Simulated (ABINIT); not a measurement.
# Pt (Fm-3m): electron-phonon coupling

Wanted: the coupling constant λ of Pt (Fm-3m) at ambient pressure.

Method: DFT PBEsol, scalar-relativistic, plane waves, PseudoDojo norm-conserving pseudopotentials, in ABINIT 10.8.3.

## (1) Set-up

It takes space group Fm-3m (No. 225, cubic). The conventional cell has a = 3.922 Å, b = 3.922 Å, c = 3.922 Å, α = 90.00°, β = 90.00°, γ = 90.00°. Pt has 12 Pt at 2.77 Å nearest.

Coordinates:

```cif
data_structure
_symmetry_space_group_name_H-M 'Fm-3m'
_symmetry_Int_Tables_number 225
_cell_length_a 3.9218
_cell_length_b 3.9218
_cell_length_c 3.9218
_cell_angle_alpha 90.000
_cell_angle_beta 90.000
_cell_angle_gamma 90.000
_cell_volume 60.32
loop_
_atom_site_label
_atom_site_type_symbol
_atom_site_symmetry_multiplicity
_atom_site_Wyckoff_symbol
_atom_site_fract_x
_atom_site_fract_y
_atom_site_fract_z
_atom_site_occupancy
Pt1 Pt 4 a 0.00000 0.00000 0.00000 1
```

## (2) A first look

A first run with smearing and empty bands tells whether the crystal has a gap, which decides between fixed occupations and smearing later on.

Contents of probe.abi:

```
# ground state
tolvrs 1.0d-08
prtden 1
prtwf 1

# basis, mesh and filling
ecut 38.0
ngkpt 8 8 8
nshiftk 1
shiftk 0.0 0.0 0.0
istwfk *1
occopt 7
tsmear 0.005
nband 15
nstep 100
diemac 9.0
prtebands 0
prtgsr 0

# cell and atoms
acell 5.240458805 5.240458805 5.240458805
rprim 
    0.0 0.7071067812 0.7071067812
    0.7071067812 0.0 0.7071067812
    0.7071067812 0.7071067812 0.0
ntypat 1
znucl 78
natom 1
typat 1
xred 
    0.0 0.0 0.0
pp_dirpath "./pseudo"
pseudos "Pt.upf"
```

Command:

```
> OMP_NUM_THREADS=1 mpirun -n 8 abinit probe.abi > probe.log
```

Numbers of over 12 decimals in the logs are rounded to 6 here.

probe.abo, the main output file:

```text
[banners, grids, parts of the stress and lines that vanish by symmetry left out]
- input  file    -> probe.abi
- output file    -> probe.abo
- root for input  files -> probei
[...]
Symmetries : space group Fm -3 m (#225); Bravais cF (face-center cubic)
[...]
mpw =        1158          nfft =       27000          nkpt =          29
[...]
== DATASET  1 ==================================================================
[...]
cutoff_energies: {ecut:  38.0, pawecutdg:  -1.0, }
[...]
ETOT  1  -130.50415820678    -1.305E+02 2.009E-01 8.281E+01
 ETOT  2  -130.54103473485    -3.688E-02 3.960E-02 5.918E+01
 ETOT  3  -130.55645656502    -1.542E-02 3.076E-03 5.102E-03
 ETOT  4  -130.55645895651    -2.391E-06 1.685E-03 3.242E-04
 ETOT  5  -130.55645902342    -6.691E-08 2.812E-04 1.930E-07
 ETOT  6  -130.55645902344    -1.927E-11 1.773E-04 3.171E-10
 At SCF step    6       vres2   =  3.17E-10 < tolvrs=  1.00E-08 =>converged.
[...]
sigma(1 1)=  9.09197282E-05  sigma(3 2)=  0.00000000E+00
  sigma(2 2)=  9.09197282E-05  sigma(3 1)=  0.00000000E+00
  sigma(3 3)=  9.09197282E-05  sigma(2 1)=  0.00000000E+00
[...]
convergence: {deltae: -1.927E-11, res2:  3.171E-10, residm:  1.773E-04, diffor: null, }
etotal    :  -1.30556459E+02
[...]
sigma(1 1)=  9.09197282E-05  sigma(3 2)=  0.00000000E+00
  sigma(2 2)=  9.09197282E-05  sigma(3 1)=  0.00000000E+00
  sigma(3 3)=  9.09197282E-05  sigma(2 1)=  0.00000000E+00
[...]
- sigma(1 1)=  2.67495076E+00  sigma(3 2)=  0.00000000E+00
- sigma(2 2)=  2.67495076E+00  sigma(3 1)=  0.00000000E+00
- sigma(3 3)=  2.67495076E+00  sigma(2 1)=  0.00000000E+00
[...]
fcart     -0.0000000000E+00 -0.0000000000E+00 -0.0000000000E+00
           strten      9.0919728211E-05  9.0919728211E-05  9.0919728211E-05
================================================================================

[key lines of the parts left out:]
pressure_GPa:  -2.6750E+00
```

The job ended after 3.5 s (8 MPI ranks of Arm Neoverse V1, shared host).

Numbers from this step:

* volume per atom: 15.08 Å³
* pressure: -2.675 GPa
* gap on the k-mesh: 0 eV

No gap opens on this mesh, so smearing is kept; the printed pressure holds the stress of the finite basis too.

## (3) Relaxation

The harmonic expansion needs vanishing forces, and a free crystal bears no stress, so cell and atoms are brought to rest. Stress is more sensitive to the basis than forces are: the last 3 Ha under the cutoff are smoothed with ecutsm, and the cutoff is raised above that of the later runs.

Contents of relax.abi:

```
# relaxation
ionmov 2
optcell 2
dilatmx 1.08
ntime 40
tolmxf 1.0d-05
tolvrs 1.0d-14
prtwf 0
prtden 0
chksymtnons 0

# basis, mesh and filling
ecut 47.0
ecutsm 3.0
ngkpt 12 12 12
nshiftk 1
shiftk 0.0 0.0 0.0
istwfk *1
occopt 7
tsmear 0.01
nband 15
nstep 100
diemac 1000000.0
prtebands 0
prtgsr 0

# cell and atoms
acell 5.240458805 5.240458805 5.240458805
rprim 
    0.0 0.7071067812 0.7071067812
    0.7071067812 0.0 0.7071067812
    0.7071067812 0.7071067812 0.0
ntypat 1
znucl 78
natom 1
typat 1
xred 
    0.0 0.0 0.0
pp_dirpath "./pseudo"
pseudos "Pt.upf"
```

Command:

```
> OMP_NUM_THREADS=1 mpirun -n 8 abinit relax.abi > relax.log
```

relax.abo, the main output file:

```text
[banners, grids, parts of the stress and lines that vanish by symmetry left out]
- input  file    -> relax.abi
- output file    -> relax.abo
- root for input  files -> relaxi
[...]
Symmetries : space group Fm -3 m (#225); Bravais cF (face-center cubic)
[...]
mpw =        1996          nfft =       46656          nkpt =          72
[...]
== DATASET  1 ==================================================================
[...]
cutoff_energies: {ecut:  47.0, pawecutdg:  -1.0, }
[...]
ETOT  1  -130.50315833344    -1.305E+02 1.543E-01 1.302E+02
 ETOT  2  -130.54663957124    -4.348E-02 1.074E-02 7.563E+01
 ETOT  3  -130.55797237273    -1.133E-02 1.692E-02 9.970E-03
 ETOT  4  -130.55797889979    -6.527E-06 6.298E-03 8.037E-04
 ETOT  5  -130.55797899215    -9.235E-08 3.672E-03 1.992E-06
[...]
At SCF step    9       vres2   =  1.80E-15 < tolvrs=  1.00E-14 =>converged.
[...]
sigma(1 1)=  2.94040121E-05  sigma(3 2)=  0.00000000E+00
  sigma(2 2)=  2.94040121E-05  sigma(3 1)=  0.00000000E+00
  sigma(3 3)=  2.94040121E-05  sigma(2 1)=  0.00000000E+00
[...]
convergence: {deltae: -4.661E-12, res2:  1.803E-15, residm:  3.715E-04, diffor: null, }
etotal    :  -1.30557979E+02
[...]
ETOT  1  -130.55788272975    -1.306E+02 9.019E-05 7.192E-01
[...]
At SCF step    8       vres2   =  3.28E-17 < tolvrs=  1.00E-14 =>converged.
[...]
sigma(1 1)=  3.88992888E-06  sigma(3 2)=  0.00000000E+00
  sigma(2 2)=  3.88992888E-06  sigma(3 1)=  0.00000000E+00
  sigma(3 3)=  3.88992888E-06  sigma(2 1)=  0.00000000E+00
[...]
convergence: {deltae:  7.191E-12, res2:  3.282E-17, residm:  1.254E-05, diffor: null, }
etotal    :  -1.30557983E+02
[...]
ETOT  1  -130.55798123056    -1.306E+02 1.040E-05 1.664E-02
[...]
ETOT  6  -130.55798356154     1.450E-12 5.911E-06 3.742E-13
 ETOT  7  -130.55798356154    -3.837E-12 5.712E-06 8.596E-16
 At SCF step    7       vres2   =  8.60E-16 < tolvrs=  1.00E-14 =>converged.
[...]
sigma(1 1)= -2.19058058E-08  sigma(3 2)=  0.00000000E+00
  sigma(2 2)= -2.19058058E-08  sigma(3 1)=  0.00000000E+00
  sigma(3 3)= -2.19058058E-08  sigma(2 1)=  0.00000000E+00
[...]
convergence: {deltae: -3.837E-12, res2:  8.596E-16, residm:  5.712E-06, diffor: null, }
etotal    :  -1.30557984E+02
[...]
At Broyd/MD step   3, gradients are converged :
[...]
sigma(1 1)= -2.19058058E-08  sigma(3 2)=  0.00000000E+00
  sigma(2 2)= -2.19058058E-08  sigma(3 1)=  0.00000000E+00
  sigma(3 3)= -2.19058058E-08  sigma(2 1)=  0.00000000E+00
[...]
- sigma(1 1)= -6.44491059E-04  sigma(3 2)=  0.00000000E+00
- sigma(2 2)= -6.44491059E-04  sigma(3 1)=  0.00000000E+00
- sigma(3 3)= -6.44491059E-04  sigma(2 1)=  0.00000000E+00
[...]
fcart     -0.0000000000E+00 -0.0000000000E+00 -0.0000000000E+00
           strten     -2.1905805836E-08 -2.1905805850E-08 -2.1905805843E-08
================================================================================

[key lines of the parts left out:]
pressure_GPa:   6.4449E-04
Total energy (etotal) [Ha]= -1.30557983561539E+02
```

Elapsed: 25 s, on 8 MPI ranks.

Relaxation path:

```tsv
step	energy less that of the first step (eV)	largest force (eV/Å)	volume (Å³)
1	0.0000	0.0000	15.08
2	-0.0001	0.0000	15.04
3	-0.0001	0.0000	15.03
```

```tsv
conventional cell, symmetrised	before	after	change
a (Å)	3.922	3.918	-0.1 %
b (Å)	3.922	3.918	-0.1 %
c (Å)	3.922	3.918	-0.1 %
volume (Å³/atom)	15.08	15.03	-0.3 %
```

Final coordinates:

```
Pt
1.0
     0.00000    1.95891    1.95891
     1.95891    0.00000    1.95891
     1.95891    1.95891    0.00000
Pt
1
Direct
  0.00000 0.00000 0.00000
```

Numbers from this step:

```
volume per atom : 15.03 Å³
pressure        : 6.44e-4 GPa
```

The volume changes by -0.3 % in this run and stands -0.3 % from the first cell.

## (4) Ground state

First-order wavefunctions inherit every error of the ground state, hence the very tight tolvrs. Smearing stays on, as the first look found no gap above 0.3 eV.

Contents of gs.abi:

```
# ground state
tolvrs 1.0d-16
prtden 1
prtwf 1

# basis, mesh and filling
ecut 38.0
ngkpt 12 12 12
nshiftk 1
shiftk 0.0 0.0 0.0
istwfk *1
occopt 7
tsmear 0.01
nband 15
nstep 100
diemac 1000000.0
prtebands 0
prtgsr 0

# cell and atoms
acell 5.235133448 5.235133448 5.235133448
rprim 
    0.0 0.7071067812 0.7071067812
    0.7071067812 0.0 0.7071067812
    0.7071067812 0.7071067812 0.0
ntypat 1
znucl 78
natom 1
typat 1
xred 
    0.0 0.0 0.0
pp_dirpath "./pseudo"
pseudos "Pt.upf"
```

Command:

```
> OMP_NUM_THREADS=1 mpirun -n 8 abinit gs.abi > gs.log
```

gs.abo, the main output file:

```text
[banners, grids, parts of the stress and lines that vanish by symmetry left out]
- input  file    -> gs.abi
- output file    -> gs.abo
- root for input  files -> gsi
[...]
Symmetries : space group Fm -3 m (#225); Bravais cF (face-center cubic)
[...]
mpw =        1158          nfft =       27000          nkpt =          72
[...]
== DATASET  1 ==================================================================
[...]
cutoff_energies: {ecut:  38.0, pawecutdg:  -1.0, }
[...]
ETOT  1  -130.50913605986    -1.305E+02 2.014E-01 7.747E+01
 ETOT  2  -130.54578072047    -3.664E-02 3.740E-02 4.661E+01
 ETOT  3  -130.55781795704    -1.204E-02 5.073E-03 2.487E-03
 ETOT  4  -130.55782025562    -2.299E-06 4.505E-03 3.620E-04
 ETOT  5  -130.55782032456    -6.894E-08 1.135E-03 3.637E-07
[...]
ETOT  9  -130.55782032462    -4.604E-12 6.749E-04 6.538E-16
 ETOT 10  -130.55782032462     1.819E-12 8.881E-04 2.276E-19
 At SCF step   10       vres2   =  2.28E-19 < tolvrs=  1.00E-16 =>converged.
[...]
sigma(1 1)=  2.74815781E-05  sigma(3 2)=  0.00000000E+00
  sigma(2 2)=  2.74815781E-05  sigma(3 1)=  0.00000000E+00
  sigma(3 3)=  2.74815781E-05  sigma(2 1)=  0.00000000E+00
[...]
convergence: {deltae:  1.819E-12, res2:  2.276E-19, residm:  8.881E-04, diffor: null, }
etotal    :  -1.30557820E+02
[...]
sigma(1 1)=  2.74815781E-05  sigma(3 2)=  0.00000000E+00
  sigma(2 2)=  2.74815781E-05  sigma(3 1)=  0.00000000E+00
  sigma(3 3)=  2.74815781E-05  sigma(2 1)=  0.00000000E+00
[...]
- sigma(1 1)=  8.08535944E-01  sigma(3 2)=  0.00000000E+00
- sigma(2 2)=  8.08535944E-01  sigma(3 1)=  0.00000000E+00
- sigma(3 3)=  8.08535944E-01  sigma(2 1)=  0.00000000E+00
[...]
fcart     -0.0000000000E+00 -0.0000000000E+00 -0.0000000000E+00
           strten      2.7481578143E-05  2.7481578143E-05  2.7481578143E-05
================================================================================

[key lines of the parts left out:]
pressure_GPa:  -8.0854E-01
```

Elapsed: 7.8 s, on 8 MPI ranks.

Read from the output:

| Quantity | Value |
| --- | --- |
| pressure | -0.8085 GPa |

The cell stands at -0.81 GPa: the relaxation ran with a smoothed and higher cutoff, and the difference is a stress of the finite basis.

[end of part 1 of 5]

[Host names and launcher messages were left out of these logs when they were recorded.]

[Logs are printed without paths, hosts, clocks, repeated set-up lines and the standing remarks that a program may print on its own settings, such as how far it seeks lower states.]

[Hosts, paths, dates, database ids (printed as entryN), source tags and the programs' standing remarks are cut or masked in the printed files.]
